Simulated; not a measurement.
# Calculated records

```cif
data_ybtl3
_symmetry_space_group_name_H-M 'Pm-3m'
_symmetry_Int_Tables_number 221
_cell_length_a 4.6130
_cell_length_b 4.6130
_cell_length_c 4.6130
_cell_angle_alpha 90.000
_cell_angle_beta 90.000
_cell_angle_gamma 90.000
_cell_volume 98.16
loop_
_atom_site_label
_atom_site_type_symbol
_atom_site_symmetry_multiplicity
_atom_site_Wyckoff_symbol
_atom_site_fract_x
_atom_site_fract_y
_atom_site_fract_z
_atom_site_occupancy
Tl1 Tl 3 c 0.50000 0.50000 0.00000 1
Yb1 Yb 1 a 0.00000 0.00000 0.00000 1
_calc_subject 'YbTl3: spectral function in the small cell's zone'
_calc_method 'DFT, LDA+U, plane-wave PAW, default files, scalar-relativistic'
_calc_program 'unnamed code'
_calc_settings 'cutoff 420 eV, 8×8×8 k-mesh, Fermi-Dirac occupations, smearing width 0.05 eV, collinear spin, photon energies (21.2, 150, 900, 1486.7, 5414.7) eV, gaussian fwhm 0.6 eV, lorentzian fwhm at zero 0.1 eV, lorentzian slope 0.03 eV per eV, sample temperature 77 K, light linear, emission gaussian fwhm 0.5 eV, DOS k mesh 10×10×10, DOS method tetrahedron, spectral half width 0.15 eV, supercell matrix ([-1, 1, 1], [1, -1, 1], [1, 1, -1]), primitive lattice ([0.0, 2.3065, 2.3065], [2.3065, 0.0, 2.3065], [2.3065, 2.3065, 0.0]) Å, paw, starting moments 0 0 0 1 μB'
_calc_cost '1 run, 2.1 min in all on 2 threads of Arm Neoverse V1, shared host (the runs of this entry)'
_calc_notes 'The program’s warnings: filled band counts differ across k points and stability check not made. Band theory can’t give the multiplets or the screened and unscreened peaks that open f shells show in photoemission, so the f part is a rough guide. Spin–orbit coupling is left out, which matters for the heavy atoms here.'
_calc_least_gap_of_the_main_run_on_its_meshes_and_path 'under 0.05 eV or none'
_calc_weight_of_the_stored_levels_near_the_edges_6_ev_each_way_at_most_held_by_levels_of_under_half_a_state '73 %, in 20.0 levels a point'
_calc_strongest_listed_peak_within_13_ev_of_the_zero_at_1486p7_ev '2.0 eV binding, mostly Yb 4f'
_calc_strongest_listed_peak_within_13_ev_of_the_zero_at_21p2_ev '1.9 eV binding, mostly Yb 4f'
_calc_tl_5d_centre_of_the_filled_part '-11.46 eV (9.9 states an atom)'
```

[Logs are printed without paths, hosts, clocks, repeated set-up lines and the standing remarks that a program may print on its own settings, such as how far it seeks lower states.]

[Hosts, paths, dates, database ids (printed as entryN), source tags and the programs' standing remarks are cut or masked in the printed files.]

[Maps of the electrostatic potential energy from the program leave out the sawtooth potential of an applied field or a dipole correction, so their vacuum need not be flat; work functions include it.]
